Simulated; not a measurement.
## Glassy 58SiO2-42ZnO (mol %) (67 atoms): from LDA to hybrid functionals

Aim: see how levels and forces of glassy 58SiO2-42ZnO (mol %) (67 atoms) change from semilocal to hybrid functionals, and at what cost.

Calculated with an electronic-structure code; Kohn-Sham DFT, PBE, PAW (set soft_2), plane waves.

### 1. Set-up

The cell holds 67 atoms: 15 Si, 11 Zn and 41 O. Cell: a = 9.780 Å, b = 9.780 Å, c = 9.780 Å, α = 90.0°, β = 90.0°, γ = 90.0°. 67 atoms (15 Si, 11 Zn, 41 O) placed at random at 3.12 g/cm³, melted at 4000 K for 10 ps at fixed volume with the Morse and Coulomb pair potential with partial charges (Pedone, Malavasi, Menziani, Cormack and Segre, J. Phys. Chem. B 110, 11780 (2006)). Quenched from 4000 K to 300 K at 500 K/ps and fixed volume, held 10 ps at zero pressure.

Before any run, some limits are plain. The quench rate of 500 K/ps is orders of magnitude faster than experiment, which tends to freeze in extra defects. The network of bonds at the start is that of the classical potential that made the cell, and needn't be the one that DFT or experiment would give. Sampling is at Γ alone, for a cell whose shortest periodic width is 10 Å.

### 2. Plane-wave single point

This run is the reference for what follows, at a cutoff of 420 eV.

input.yaml reads:

```yaml
crystal:
  lattice:
    - [9.78013, 0.0, 0.0]
    - [0.0, 9.78013, 0.0]
    - [0.0, 0.0, 9.78013]
  atoms:
    - { symbol: Si, position: [0.18596, 0.67517, 0.0858] }
    - { symbol: Si, position: [0.12796, 0.95309, 0.5692] }
    - { symbol: Si, position: [0.063, 0.1654, 0.33331] }
    - { symbol: Si, position: [0.83074, 0.09354, 0.15128] }
    - { symbol: Si, position: [0.48324, 0.26299, 0.90942] }
    - { symbol: Si, position: [0.6722, 0.35615, 0.15254] }
    - { symbol: Si, position: [0.95569, 0.33894, 0.79623] }
    - { symbol: Si, position: [0.43653, 0.29918, 0.36532] }
    - { symbol: Si, position: [0.43915, 0.85031, 0.1344] }
    - { symbol: Si, position: [0.00038, 0.73224, 0.35134] }
    - { symbol: Si, position: [0.50088, 0.55402, 0.81184] }
    - { symbol: Si, position: [0.25522, 0.10137, 0.08523] }
    - { symbol: Si, position: [0.65759, 0.81219, 0.91784] }
    - { symbol: Si, position: [0.95463, 0.43369, 0.49637] }
    - { symbol: Si, position: [0.63726, 0.47771, 0.55069] }
    - { symbol: Zn, position: [0.01889, 0.07471, 0.85036] }
    - { symbol: Zn, position: [0.25474, 0.79615, 0.79992] }
    - { symbol: Zn, position: [0.7991, 0.57401, 0.00398] }
    - { symbol: Zn, position: [0.67006, 0.69307, 0.3124] }
    - { symbol: Zn, position: [0.12931, 0.42934, 0.26892] }
    - { symbol: Zn, position: [0.70507, 0.81705, 0.58554] }
    - { symbol: Zn, position: [0.23696, 0.37323, 0.95765] }
    - { symbol: Zn, position: [0.98441, 0.87148, 0.99339] }
    - { symbol: Zn, position: [0.70581, 0.07571, 0.7261] }
    - { symbol: Zn, position: [0.44593, 0.07088, 0.60331] }
    - { symbol: Zn, position: [0.57041, 0.0071, 0.34679] }
    - { symbol: O, position: [0.60679, 0.64934, 0.90074] }
    - { symbol: O, position: [0.42121, 0.14183, 0.41163] }
    - { symbol: O, position: [0.12996, 0.73494, 0.94337] }
    - { symbol: O, position: [0.84847, 0.21093, 0.76497] }
    - { symbol: O, position: [0.12073, 0.08907, 0.466] }
    - { symbol: O, position: [0.54774, 0.31582, 0.24406] }
    - { symbol: O, position: [0.41265, 0.41931, 0.87588] }
    - { symbol: O, position: [0.89397, 0.04717, 0.01433] }
    - { symbol: O, position: [0.68616, 0.0476, 0.19376] }
    - { symbol: O, position: [0.38934, 0.65727, 0.77341] }
    - { symbol: O, position: [0.52938, 0.81712, 0.26158] }
    - { symbol: O, position: [0.27766, 0.94061, 0.64057] }
    - { symbol: O, position: [0.64235, 0.63988, 0.50815] }
    - { symbol: O, position: [0.52067, 0.38857, 0.48247] }
    - { symbol: O, position: [0.34786, 0.98153, 0.15348] }
    - { symbol: O, position: [0.0122, 0.30809, 0.38719] }
    - { symbol: O, position: [0.78534, 0.4261, 0.50502] }
    - { symbol: O, position: [0.01226, 0.57045, 0.41534] }
    - { symbol: O, position: [0.61163, 0.30747, 0.00062] }
    - { symbol: O, position: [0.29308, 0.37596, 0.34632] }
    - { symbol: O, position: [0.84812, 0.76984, 0.33988] }
    - { symbol: O, position: [0.70279, 0.515, 0.17184] }
    - { symbol: O, position: [0.09, 0.82438, 0.45847] }
    - { symbol: O, position: [0.6037, 0.47604, 0.7071] }
    - { symbol: O, position: [0.94223, 0.07286, 0.26679] }
    - { symbol: O, position: [0.50959, 0.17821, 0.77992] }
    - { symbol: O, position: [0.70052, 0.87236, 0.77459] }
    - { symbol: O, position: [0.00492, 0.40539, 0.64073] }
    - { symbol: O, position: [0.80951, 0.27265, 0.15771] }
    - { symbol: O, position: [0.17304, 0.50448, 0.09066] }
    - { symbol: O, position: [0.89392, 0.45565, 0.88699] }
    - { symbol: O, position: [0.1718, 0.01651, 0.96895] }
    - { symbol: O, position: [0.33291, 0.7233, 0.09625] }
    - { symbol: O, position: [0.16109, 0.16986, 0.1961] }
    - { symbol: O, position: [0.62724, 0.00234, 0.54694] }
    - { symbol: O, position: [0.02771, 0.95819, 0.68955] }
    - { symbol: O, position: [0.79984, 0.78089, 0.99955] }
    - { symbol: O, position: [0.533, 0.87503, 0.99742] }
    - { symbol: O, position: [0.08588, 0.2748, 0.86311] }
    - { symbol: O, position: [0.076, 0.73027, 0.20726] }
    - { symbol: O, position: [0.3529, 0.21061, 0.01279] }
kpoints:
  mp_grid: { grid: [1, 1, 1] }
hamiltonian:
  xc: pbe
scf:
  occupations: { method: fixed }
output:
  forces: true
  stress: true
  populations: true
  dos:
    method: { smearing: { sigma: 0.08 } }
    de: 0.1
    projected: { site_lists: { O: [O], Si: [Si], Zn: [Zn] } }
  eigenvalues: true
  write_density: true
  write_potential: true
  volumetric_format: npy
```

On the command line:

```console
$ dft run input.yaml --threads 4 --pin off --max-ram 8192MiB --backend cpu --events-out ev --progress --plain --runs-dir out
```

Numbers of over 12 decimals in the logs are rounded to 6 here.

Output:

```text
Engine: dft, x86_64-unknown-linux-gnu
Pseudopotentials: kind: paw
Pseudopotential: Si, paw, valence charge 4, recommended cutoff 420 eV (normal), Si.paw
Pseudopotential: Zn, paw, valence charge 12, recommended cutoff 420 eV (normal), Zn.paw
Pseudopotential: O, paw, valence charge 6, recommended cutoff 420 eV (normal), O.paw
[... 5 lines on functional and potentials left out ...]
Crystal: 67 atoms, lattice volume = 935.479 Å³
Basis set: ecut = 420 eV, 18325 PW (Γ), exchange–correlation on 144×144×144 points (8 copies of the dense FFT grid, shifted against one another)
Bands: 286, of which v1, the nominal top of the filled ones, is band 219 counted from 1 (218 counted from 0)
Symmetry: 1 space group operations
Space group: P1 (ITA 1), of the structure as read, at distance tolerance 9.8e-5 Å
k-points: 1
[... 7 lines on functional and potentials left out ...]
Initial density: superposition of atomic densities (neutral atoms: chi_scale 0, normalization atom), corrected by the library's trained network
Initial wavefunctions: pseudopotential atomic-orbital guess
Functional: x = pbe(κ = 0.804, μ = 0.219515), c = pbe(β = 0.066725)
SCF iter   1: F=—  HF=-69352.900311 eV  |F-HF|=—  |Δ(HF+E_count)|=         —  Δρ=2.60e-3  dr2=8.13e-2  ethr=1.77e-3  ⟨swp⟩=5.0  Hψ=1037  notcnv=0  defer=65
preconditioner: auto → Resta (q_TF=auto, 2.404 Å⁻¹)  ε∞=4.0  [insulator: Δε(μ)=2.387 eV  Ē_g=14.648 eV  n_scr=250 (ndim 8)  ℏωp=25.4 eV  f_vac=0.185  ε∞_Penn≈4.0]
SCF iter   2: F=—  HF=-69352.896198 eV  |F-HF|=—  |Δ(HF+E_count)|=   4.11e-3  Δρ=1.38e-3  dr2=2.00e-2  ethr=1.86e-5  ⟨swp⟩=2.0  Hψ=503  notcnv=0  defer=65
SCF iter   3: F=—  HF=-69352.895844 eV  |F-HF|=—  |Δ(HF+E_count)|=   3.54e-4  Δρ=5.91e-4  dr2=6.59e-3  ethr=4.56e-6  ⟨swp⟩=2.0  Hψ=409  notcnv=0  defer=65
SCF iter   4: F=—  HF=-69352.895128 eV  |F-HF|=—  |Δ(HF+E_count)|=   7.17e-4  Δρ=2.80e-4  dr2=9.24e-4  ethr=1.50e-6  ⟨swp⟩=2.0  Hψ=409  notcnv=0  defer=65
SCF iter   5: F=—  HF=-69352.894981 eV  |F-HF|=—  |Δ(HF+E_count)|=   1.47e-4  Δρ=1.48e-4  dr2=2.47e-4  ethr=2.11e-7  ⟨swp⟩=2.0  Hψ=407  notcnv=0  defer=65
SCF iter   6: F=—  HF=-69352.895020 eV  |F-HF|=—  |Δ(HF+E_count)|=   3.86e-5  Δρ=5.71e-5  dr2=4.23e-5  ethr=5.63e-8  ⟨swp⟩=2.0  Hψ=404  notcnv=0  defer=63
SCF iter   7: F=—  HF=-69352.895862 eV  |F-HF|=—  |Δ(HF+E_count)|=   8.42e-4  Δρ=2.79e-5  dr2=8.16e-6  ethr=9.65e-9  ⟨swp⟩=2.0  Hψ=482  notcnv=0  defer=63
SCF iter   8: F=—  HF=-69352.895862 eV  |F-HF|=—  |Δ(HF+E_count)|=   4.20e-7  Δρ=1.01e-5  dr2=1.41e-6  ethr=1.86e-9  ⟨swp⟩=2.0  Hψ=419  notcnv=0  defer=63
SCF iter   9: F=—  HF=-69352.895863 eV  |F-HF|=—  |Δ(HF+E_count)|=   5.12e-7  Δρ=8.10e-6  dr2=5.02e-7  ethr=3.22e-10  ⟨swp⟩=2.0  Hψ=441  notcnv=0  defer=63
SCF iter  10: F=-69352.895863 eV  HF=-69352.895863 eV  |F-HF|=8.93e-9  |Δ(HF+E_count)|=   1.39e-7  Δρ=2.01e-6  dr2=4.73e-8  ethr=2.28e-11  ⟨swp⟩=19.0  Hψ=2761  notcnv=0
SCF 1 converged in 10 iterations: F = -69352.895863 eV  dr2 = 4.73e-8
  greatest PAW one-centre occupation: 0.993 electrons in one spin orbital (limit 2), on the Zn atom at site 22 (counted from 0), in its partial waves of l = 2
WARN: The input density's exchange-correlation potential varies sharply where the density is thin. Do not read a vacuum level from v_tot or v_xc, or from such a field of the output density. On a cell that repeats whose density bears no net charge and no dipole along the vacuum's axis use v_es (v_loc + v_h of the components); [...]
SCF converged after 10 iterations
Free energy (F): -69352.895863 eV
Harris-Foulkes:  -69352.895863 eV  (|F-HF|=8.93e-9)
Internal energy: -69352.895863 eV  (E = F + TS)
E sigma→0 (E₀):  -69352.895863 eV
Fermi energy:    3.640256 eV
--- Per-component energies (eV) ---
  E_band       = -1415.339768
  E_kinetic    = 9406.850239
  E_local      = -46787.929383  (includes V_loc(G=0)·N_el)
  E_nonlocal   = 9164.499226
  E_hartree    = 18977.120625
  E_xc         = -5368.336618
  E_vxc        = -5142.778994  (∫ρ·V_xc dr)
  E_paw        = -34376.127409  (= ΣΔE_a)
  E_vpaw       = -6010.325367  (= ΣTr[D̂ρ^β])
  E_aug_tail   = 0.100129  (compensation charges beyond the density's cutoff)
  E_ewald      = -20369.072672
  E_smearing   = -0.000000  (= −TS)
  E_closure    = -0.000000  (closes the sum)
  Σ components = -69352.895863   (vs F -69352.895863, Δ=0.00e0)
--- Forces (eV/Å), atoms counted from 1 ---
  atom   1  Si    -3.96617283    -2.23579459     0.49797451
  atom   2  Si     0.70836322    -0.20435404    -3.61643249
  atom   3  Si    -0.07109106    -4.17489336    -0.34968117
  atom   4  Si    -1.58996272     4.01063066     1.53699546
  atom   5  Si     0.48339892     1.86327228     2.30631029
  atom   6  Si    -0.30390876    -0.75748879    -1.45539232
  atom   7  Si    -3.00310431     0.72999709    -1.70000226
  atom   8  Si     0.05899154     2.12824258     0.71578286
  atom   9  Si    -0.28144613    -0.92999158    -2.17922095
  atom  10  Si     1.31737362     0.04315335     2.79615128
  atom  11  Si     0.73456500    -0.27345834     0.09838709
  atom  12  Si    -0.64126015    -3.73431633    -1.41581245
  atom  13  Si     1.26638733    -2.78393084     0.73528274
  atom  14  Si    -2.59432914    -0.04798519    -2.24811877
[...]
atom  66  O      1.54902713    -0.30358655    -2.36762875
  atom  67  O      1.28719764     1.31853811    -0.82333973
  max |Σ_I F_I| component: 6.50e-5 eV/Å
--- Stress (GPa, compression-positive) ---
        5.645893      -2.014210       1.088988
       -2.014209       2.521492      -2.219402
        1.088987      -2.219403       5.485358
  P = ⅓ Tr σ = 4.5509 GPa (45.509 kbar)
--- Band table (eV) ---
  k-point 0: bands = ["-17.3753", "-17.1952", "-16.9457", "-16.6520", [... 270 levels ...], "13.2350", "13.2707", "13.3594", "13.4116", "13.4789", "13.5418", "13.6092", "13.6703", "13.7091", "13.7731", "13.8133", "13.9556"]
--- Löwdin populations: 67 sites ---
  site symbol       q [e]
     0     Si      2.3032
     1     Si      2.3124
     2     Si      2.2287
[...]
66      O      6.8402
  spilling = 0.011259 (of n_electrons = 438.000000)
```

Elapsed: 11 s, on 4 threads of AMD EPYC 7B13 (Zen 3), shared host; peak memory 1.2 GiB; 35 s of CPU time.

In the SCF lines HF is the Harris–Foulkes energy and dr2 the Hartree energy of the density residual, in eV; the loop may stop once dr2 is under the threshold and the program's other checks hold. Hψ counts applications of the Hamiltonian.

The program notes that the exchange-correlation potential is rough where the density is thin.

Numbers from this run:

* free energy: -69352.8959 eV
* free energy per atom: -1035.1178 eV/atom
* SCF cycles: 10
* pressure: 4.551 GPa
* r.m.s. force component: 1.392 eV/Å
* longest force: 4.712 eV/Å
* Fermi energy: 3.64 eV
* gap (highest filled to lowest empty level): 2.331 eV
* spilling of the projection: 0.01126

The r.m.s. force component of 1.4 eV/Å and the pressure of 4.6 GPa set the scale for the differences below.

### 3. Functional HSE06

HSE06 mixes in a quarter of exact exchange at short range, which counters self-interaction, at a higher cost.

This step: Kohn-Sham DFT, HSE06, PAW (set soft_2), plane waves.

Changes to input.yaml since step 2:

```diff
@@ -10,3 +10,3 @@
 hamiltonian:
-  xc: pbe
+  xc: hse06
 scf:
@@ -22,4 +22 @@
   eigenvalues: true
-  write_density: true
-  write_potential: true
-  volumetric_format: npy
```

Output:

```text
Warning: output.stress: scf.convergence.dr2_threshold = 1e-7 eV (the SCF's general default) is looser than the 1.6e-9 eV advised for a printed stress (1e-10 eV for each atom of the cell: 67, of which 16 are counted). What an SCF threshold leaves in a stress goes as its square root, and in the free energy as the threshold itself, and one threshold admits the most on a small cell: [...]
Warning: output.stress: scf.exx.energy_threshold = 1e-6 eV is looser than the 1.6e-7 eV advised for a stress under a hybrid functional (1e-8 eV for each atom of the cell: 67, of which 16 are counted). Every SCF of the exchange loop can meet its threshold on dr2 while the loop round them stops early: [...]
exact exchange: scf.exx.singularity resolves to wigner_seitz, which cuts the screened interaction at the faces of the exchange supercell's Wigner-Seitz cell, so that each pair interacts once, at the shortest of its separations (the periodic images that this leaves out come, [...]
[...]
davidson cushion auto → on  (no smearing: the cushion is to keep the highest requested band from converging to the state above it; pin scf.eigensolver.cushion to override)
Crystal: 67 atoms, lattice volume = 935.479 Å³
Basis set: ecut = 420 eV, 18325 PW (Γ), exchange–correlation on 144×144×144 points (8 copies of the dense FFT grid, shifted against one another)
Bands: 286, of which v1, the nominal top of the filled ones, is band 219 counted from 1 (218 counted from 0)
Symmetry: 1 space group operations
[...]
k-points: 1
[...]
SCF iter   1: F=—  HF=-69352.935279 eV  |F-HF|=—  |Δ(HF+E_count)|=         —  Δρ=2.96e-3  dr2=8.73e-2  ethr=1.77e-3  ⟨swp⟩=11.0  Hψ=1597  notcnv=0
[...]
SCF iter   4: F=—  HF=-69352.939922 eV  |F-HF|=—  |Δ(HF+E_count)|=   1.82e-3  Δρ=4.17e-4  dr2=1.23e-3  ethr=6.95e-7  ⟨swp⟩=4.0  Hψ=773  notcnv=0
SCF iter   5: F=-69352.940070 eV  HF=-69352.940057 eV  |F-HF|=1.27e-5  |Δ(HF+E_count)|=   1.35e-4  Δρ=1.30e-4  dr2=1.11e-4  ethr=2.81e-7  ⟨swp⟩=4.0  Hψ=734  notcnv=0
SCF 1 stopped early in 5 iterations: F = -69352.940070 eV  dr2 = 1.11e-4
[...]
Exchange kernel: α = 0.2500, screened, ω = 0.2079 Å⁻¹, Wigner–Seitz truncation, v(0) = 894.7554 eV·Å³, q-mesh 1×1×1, nearest image of the exchange supercell L = 9.78 Å, pair-density grid 48×48×48, without the augmentation charges, whose exchange is taken in its separable form (sized by the pseudopotential files, [...]
Frozen-core exchange: fock
SCF iter   1: F=—  HF=-69357.027723 eV  |F-HF|=—  |Δ(HF+E_count)|=         —  Δρ=1.49e-2  dr2=1.23e0  ethr=2.53e-7  ⟨swp⟩=11.0  Hψ=1950  notcnv=0
[...]
SCF iter   6: F=—  HF=-69356.796189 eV  |F-HF|=—  |Δ(HF+E_count)|=   8.58e-3  Δρ=5.46e-4  dr2=1.74e-3  ethr=2.10e-7  ⟨swp⟩=5.0  Hψ=1014  notcnv=0
SCF iter   7: F=-69356.795441 eV  HF=-69356.795458 eV  |F-HF|=1.69e-5  |Δ(HF+E_count)|=   7.31e-4  Δρ=6.71e-5  dr2=5.61e-5  ethr=2.10e-7  ⟨swp⟩=4.0  Hψ=936  notcnv=0
SCF 2 stopped early in 7 iterations: F = -69356.795441 eV  dr2 = 5.61e-5
  Residual-converged pass: ⟨swp⟩=4.0  Hψ=901  notcnv=0  max |occ|·‖R‖ = 5.9e-6 eV (tolerance 6.7e-6 eV)  dr2=5.63e-5  dr2_onsite=4.22e-6  max |Δocc| = 0.0e0
[...]
hybrid outer 1: dexx = +2.263e-1 eV, tail = 5.05e-4 eV
[...]
Frozen-core exchange: fock
SCF iter   1: F=—  HF=-69356.788652 eV  |F-HF|=—  |Δ(HF+E_count)|=         —  Δρ=7.39e-5  dr2=5.05e-5  ethr=5.77e-7  ⟨swp⟩=5.0  Hψ=698  notcnv=0
[...]
SCF iter   5: F=—  HF=-69356.788662 eV  |F-HF|=—  |Δ(HF+E_count)|=   2.64e-7  Δρ=3.75e-6  dr2=1.11e-7  ethr=1.52e-11  ⟨swp⟩=12.0  Hψ=1033  notcnv=0
SCF iter   6: F=-69356.788662 eV  HF=-69356.788662 eV  |F-HF|=4.83e-9  |Δ(HF+E_count)|=   2.46e-8  Δρ=7.32e-7  dr2=4.22e-9  ethr=1.52e-11  ⟨swp⟩=4.0  Hψ=767  notcnv=0
SCF 3 converged in 6 iterations: F = -69356.788662 eV  dr2 = 4.22e-9
[...]
hybrid outer 2: dexx = +7.622e-6 eV, tail = 8.14e-8 eV, Δε = 4.54e-3 eV (about 7.75e-5 eV left of the loop's levels), ΔF = 9.74e-3 eV/Å (tail 1.21e-3)
[...]
Frozen-core exchange: fock
SCF iter   1: F=—  HF=-69356.788661 eV  |F-HF|=—  |Δ(HF+E_count)|=         —  Δρ=1.15e-6  dr2=7.59e-9  ethr=9.29e-11  ⟨swp⟩=10.0  Hψ=784  notcnv=0
SCF iter   2: F=-69356.788661 eV  HF=-69356.788661 eV  |F-HF|=1.14e-9  |Δ(HF+E_count)|=   1.19e-9  Δρ=4.64e-7  dr2=1.50e-9  ethr=1.67e-12  ⟨swp⟩=5.0  Hψ=893  notcnv=0
SCF 4 converged in 2 iterations: F = -69356.788661 eV  dr2 = 1.50e-9
[...]
hybrid SCF converged: 3 outer / 15 inner (+5 warm-up), last move |dexx| = 1.88e-9 eV, tail = 4.07e-9 eV
Stability not checked: this state was not tested for a lower state beside it, because the functional holds exact exchange (a hybrid, or Hartree-Fock), whose exchange loop this test does not read (fock_operator; see scf.lower_state_search)
Free energy (F): -69356.788661 eV
Frozen-core exchange: fock
[...]
Internal energy: -69356.788661 eV  (E = F + TS)
E sigma→0 (E₀):  -69356.788661 eV
Fermi energy:    2.426225 eV
[...]
Σ components = -69356.788661   (vs F -69356.788661, Δ=0.00e0)
--- Forces (eV/Å), atoms counted from 1 ---
  atom   1  Si    -3.96907270    -2.31901509     0.28256916
  atom   2  Si     0.72978418    -0.14341731    -3.51380675
  atom   3  Si    -0.17962638    -4.36101726    -0.26129492
  atom   4  Si    -1.70325858     4.08349195     1.52830918
[...]
atom  67  O      1.21262735     1.28431068    -0.92308083
  max |Σ_I F_I| component: 1.30e-4 eV/Å
--- Stress (GPa, compression-positive) ---
        1.154733      -1.957206       1.318810
       -1.957205      -1.753101      -2.455900
        1.318809      -2.455902       1.244223
  P = ⅓ Tr σ = 0.2153 GPa (2.153 kbar)
--- Band table (eV) ---
[...]
--- Löwdin populations: 67 sites ---
  site symbol       q [e]
     0     Si      2.2400
     1     Si      2.2476
     2     Si      2.1648
[...]
66      O      6.8712
  spilling = 0.011232 (of n_electrons = 438.000000)
```

It took 2.3 min on 4 threads; peak memory 2.5 GiB; 8.4 min of CPU time.

The program notes that the exchange threshold is loose for the stress and the SCF threshold is loose for the stress.

Forces differ from the reference by 173 meV/Å r.m.s., 12 % of their size; the pressure by -4.3 GPa and the gap by +1.7 eV. It took 2.3 min and 20 cycles; the reference's time can't be set against it, since the two runs asked for unlike analyses.

Read from the output:

| Item | Value |
| --- | --- |
| free energy | -69356.7887 eV |
| free energy per atom | -1035.1760 eV/atom |
| SCF cycles | 20 |
| pressure | 0.2153 GPa |
| r.m.s. force component | 1.343 eV/Å |
| longest force | 4.681 eV/Å |
| Fermi energy | 2.426 eV |
| gap (highest filled to lowest empty level) | 4.059 eV |
| spilling of the projection | 0.01123 |

Length of the force by element and coordination:

```tsv
element	coordination	atoms	mean length of the force (eV/Å)	spread	least	most
O	all	41	1.85	0.954	0.375	4.59
O	2	21	2.09	0.984	0.618	4.59
O	3	19	1.63	0.852	0.375	3.39
O	4	1	0.864	0	0.864	0.864
Si	all	15	3.12	1.13	0.679	4.68
Zn	all	11	1.29	0.394	0.590	2.15
Zn	3	2	1.09	0.120	0.967	1.21
Zn	4	8	1.27	0.411	0.590	2.15
Zn	5	1	1.78	0	1.78	1.78
```

Löwdin charges by element and coordination (they lack the spilled electrons, 0.073 e an atom on average):

```tsv
element	coordination	atoms	mean charge (e)	spread	least	most
O	all	41	-0.948	0.107	-1.29	-0.826
O	2	21	-0.893	0.0861	-1.04	-0.826
O	3	19	-0.991	0.0729	-1.06	-0.852
O	4	1	-1.29	0	-1.29	-1.29
Si	all	15	1.79	0.0295	1.74	1.84
Zn	all	11	1.54	0.018	1.52	1.57
Zn	3	2	1.54	0.0138	1.52	1.55
Zn	4	8	1.54	0.0195	1.52	1.57
Zn	5	1	1.53	0	1.53	1.53
```

Density of states as counts of states in windows of 1 eV (from the Fermi level), total and the larger projections:

```tsv
from (eV)	to (eV)	total	O p	Zn d
-18	-17	4.0	0.0	0.0
-17	-12	0.0	0.0	0.0
-12	-11	0.7	0.5	0.0
-11	-10	5.2	3.5	0.1
-10	-9	5.6	3.7	0.2
-9	-8	11.8	7.5	1.6
-8	-7	42.1	14.5	23.9
-7	-6	71.5	14.8	53.2
-6	-5	34.0	13.1	17.5
-5	-4	37.8	27.7	5.0
-4	-3	35.9	29.5	2.8
-3	-2	44.6	39.3	2.5
-2	-1	42.0	38.2	1.7
-1	0	22.6	21.2	0.7
0	1	2.3	2.2	0.1
1	3	0.0	0.0	0.0
3	4	0.1	0.0	0.0
4	5	1.9	0.1	0.0
```

The curve was stored every 0.100 eV, coarse against its broadening of 0.08 eV, so these counts are rough.

With fixed occupations the program's Fermi level is the highest filled level; weight inside the gap is the broadening of levels at its edges.

Between -23 and -18 eV lie 78 more states.

The levels nearest the highest filled one (over half full), pooled over k-points and spins:

```tsv
level less the highest filled one (eV)	occupation
-0.508	2
-0.452	2
-0.380	2
-0.255	2
-0.0419	2
0	2
4.06	0
5.30	0
5.81	0
6.08	0
6.38	0
6.58	0
```

[end of part 1 of 3]

[Logs are printed without paths, hosts, clocks, repeated set-up lines and the standing remarks that a program may print on its own settings, such as how far it seeks lower states.]

[Hosts, paths, dates, database ids (printed as entryN), source tags and the programs' standing remarks are cut or masked in the printed files.]
